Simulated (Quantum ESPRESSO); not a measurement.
# Calculated records

GaSb (F-43m): zone-centre phonons. The structure is cubic, space group F-43m (No. 216). Conventional cell: a = 6.047 Å, b = 6.047 Å, c = 6.047 Å, α = 90.00°, β = 90.00°, γ = 90.00°. Nearest to Ga lie 4 Sb at 2.62 Å. Nearest to Sb lie 4 Ga at 2.62 Å. Farther neighbours are not listed. The calculation used DFT LDA, scalar-relativistic, plane waves, GBRV ultrasoft pseudopotentials in Quantum ESPRESSO 7.5, with cutoff 50 Ry, 8×8×8 k-mesh, fixed occupations, response threshold 1.00e-18, field response on, q point (0, 0, 0) in one of its runs. The space group after relaxation is F-43m and the volume per atom is 27.6 Å³. The gap on the k-mesh is 0.464 eV and the highest optical zone-centre mode (no LO-TO term) is 226.7 cm⁻¹. The highest mode moved by the LO-TO term is 233.1 cm⁻¹. The mean high-frequency dielectric constant is 19.1. The largest Born charge in size (third of the trace) is 1.68 e. The mean static dielectric constant is 20.1 and the imaginary optical modes at the zone centre (no q mesh in this session) are none. At the LDA level the optical modes of GaSb (F-43m) at the zone centre (no LO-TO term) lie at 227 cm⁻¹. Along the directions run, the highest mode that the macroscopic field moves lies at 233 cm⁻¹. The database entry behind the starting cell differs from later determinations by our own check (about 0.4 % long). These are harmonic frequencies at zero temperature: anharmonic shifts and linewidths and thermal expansion are left out. Spin-orbit coupling is left out, which can matter for the heavy elements here.

Measured cost of this study's runs, whether or not they are used above (LDA, GaSb, 2 atoms), on shared hosts:

| program | run | k-mesh | cutoff | hardware | runs | wall time |
| --- | --- | --- | --- | --- | --- | --- |
| Quantum ESPRESSO's pw.x | SCF | 6×6×6 | 50 Ry | 4 MPI ranks of Arm Neoverse V2 | 1 | 8.7 s |
| Quantum ESPRESSO's pw.x | cell relaxation | 10×10×10 | 60 Ry | 4 MPI ranks of Arm Neoverse V2 | 1 | 3.9 min |
| Quantum ESPRESSO's pw.x | SCF | 8×8×8 | 50 Ry | 4 MPI ranks of Arm Neoverse V2 | 1 | 24 s |
| Quantum ESPRESSO's ph.x | phonons by linear response | 8×8×8 | 50 Ry | 4 MPI ranks of Arm Neoverse V2 | 1 | 8.4 min |
| Quantum ESPRESSO's dynmat.x | zone-centre modes, IR and Raman | 8×8×8 | 50 Ry | 1 thread of Arm Neoverse V2 | 2 | 0.47 s each |

Each time is that of one step. Some steps read the files of earlier runs, which need not all be listed here.

[Hosts, paths, dates, database ids (printed as entryN), source tags and the programs' standing remarks are cut or masked in the printed files.]
